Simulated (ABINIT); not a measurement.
## Pt: heat capacity C_V against temperature, fitted and tested on a withheld row

System: Pt, 1 Pt in the cell, space group Fm-3m. Cell as run: a = 2.753, b = 2.753, c = 2.753 Å, angles 60.0, 60.0, 60.0°, 1 atoms. From the study “Pt (Fm-3m): phonons and their coupling to the electrons”.

Method: DFT LDA, scalar-relativistic, plane waves, PseudoDojo norm-conserving pseudopotentials (ABINIT 10.8.3). Settings shared by all rows: cutoff 38 Ha, 12×12×12 k-mesh, nonlocal form Legendre, Gaussian occupations, smearing width 0.01 Ha, 4×4×4 q-mesh, DOS mesh 20×20×20. These meshes don't fix the electron-phonon coupling of Pt (Fm-3m): λ on the q mesh runs from 0.27 to 0.49 with the way of summing, weak coupling throughout. The base run prints -0.80 GPa, mostly the error of a finite basis; the relaxation, with a smoothed and higher cutoff, had brought the cell to rest. These are harmonic frequencies at zero temperature: anharmonic shifts and linewidths and thermal expansion are left out. Spin-orbit coupling is left out, which can matter for the heavy elements here.

Harmonic thermodynamic functions per atom, summed over the density of states scaled to three modes an atom; melting is ignored.

Computed values, one withheld:

| temperature (K) | heat capacity C_V (J/mol-atom/K) |
| --- | --- |
| 0 | 0.00 |
| 50 | 10.24 |
| 100 | 18.99 |
| 200 | 23.19 |
| 300 | 24.14 |
| 400 | 24.49 |
| 500 | ? |
| 600 | 24.74 |
| 700 | 24.79 |
| 800 | 24.83 |
| 900 | 24.85 |
| 1000 | 24.87 |

Q: What heat capacity C_V should the row at temperature = 500 K hold? Fit a suitable law to the other rows.

**Law.** At high temperature the harmonic heat capacity approaches 3R as C_V = 3R (1 − Θ²/20T² + b/T⁴), a parabola in 1/T², with Θ the second-moment Debye temperature. Only rows above 0.85 × 3R are used. In symbols, C_V = c0 + c1 w + c2 w², w = 10⁴/T², with heat capacity C_V in J/mol-atom/K.

**Fit.** Least squares on 8 rows gives c0 = 24.9427, c1 = -7.3702 and c2 = 1.4349.

| temperature (K) | w | computed | fit | computed − fit |
| --- | --- | --- | --- | --- |
| 200 | 0.25 | 23.19 | 23.190 | 0.000 |
| 300 | 0.11111 | 24.14 | 24.142 | -0.002 |
| 400 | 0.0625 | 24.49 | 24.488 | 0.002 |
| 600 | 0.027778 | 24.74 | 24.739 | 0.001 |
| 700 | 0.020408 | 24.79 | 24.793 | -0.003 |
| 800 | 0.015625 | 24.83 | 24.828 | 0.002 |
| 900 | 0.012346 | 24.85 | 24.852 | -0.002 |
| 1000 | 0.01 | 24.87 | 24.869 | 0.001 |

The intercept, 24.94, stands against 3R = 24.94 J/(mol K). From the linear term, Θ = √(−20 × 10⁴ c1 / c0) = 243 K.

**Prediction.** At temperature = 500 K, w = 0.04, so the law predicts 24.650 J/mol-atom/K. The computed value is 24.65 J/mol-atom/K, within one unit of its last digit of the prediction. The row lies between fitted rows, so this is an interpolation. The miss is of the size of the rounding of the printed values.

Wall times in the study that this comes from, which may hold more runs than are used here (ABINIT, LDA, Pt, 1 atom, k-mesh 12×12×12, cutoff 38 Ha), on shared hosts:

| run | q-mesh | hardware | wall time |
| --- | --- | --- | --- |
| single point | – | 8 MPI ranks of Arm Neoverse V2 | 6.1 s |
| phonons by linear response | 4×4×4 | 8 MPI ranks of Arm Neoverse V2 | 22 min |
| phonon density of states | 4×4×4 | 1 thread of Arm Neoverse V2 | 0.66 s |

Each time is that of one step. Some steps read the files of earlier runs, which need not all be listed here.

[Hosts, paths, dates, database ids (printed as entryN), source tags and the programs' standing remarks are cut or masked in the printed files.]
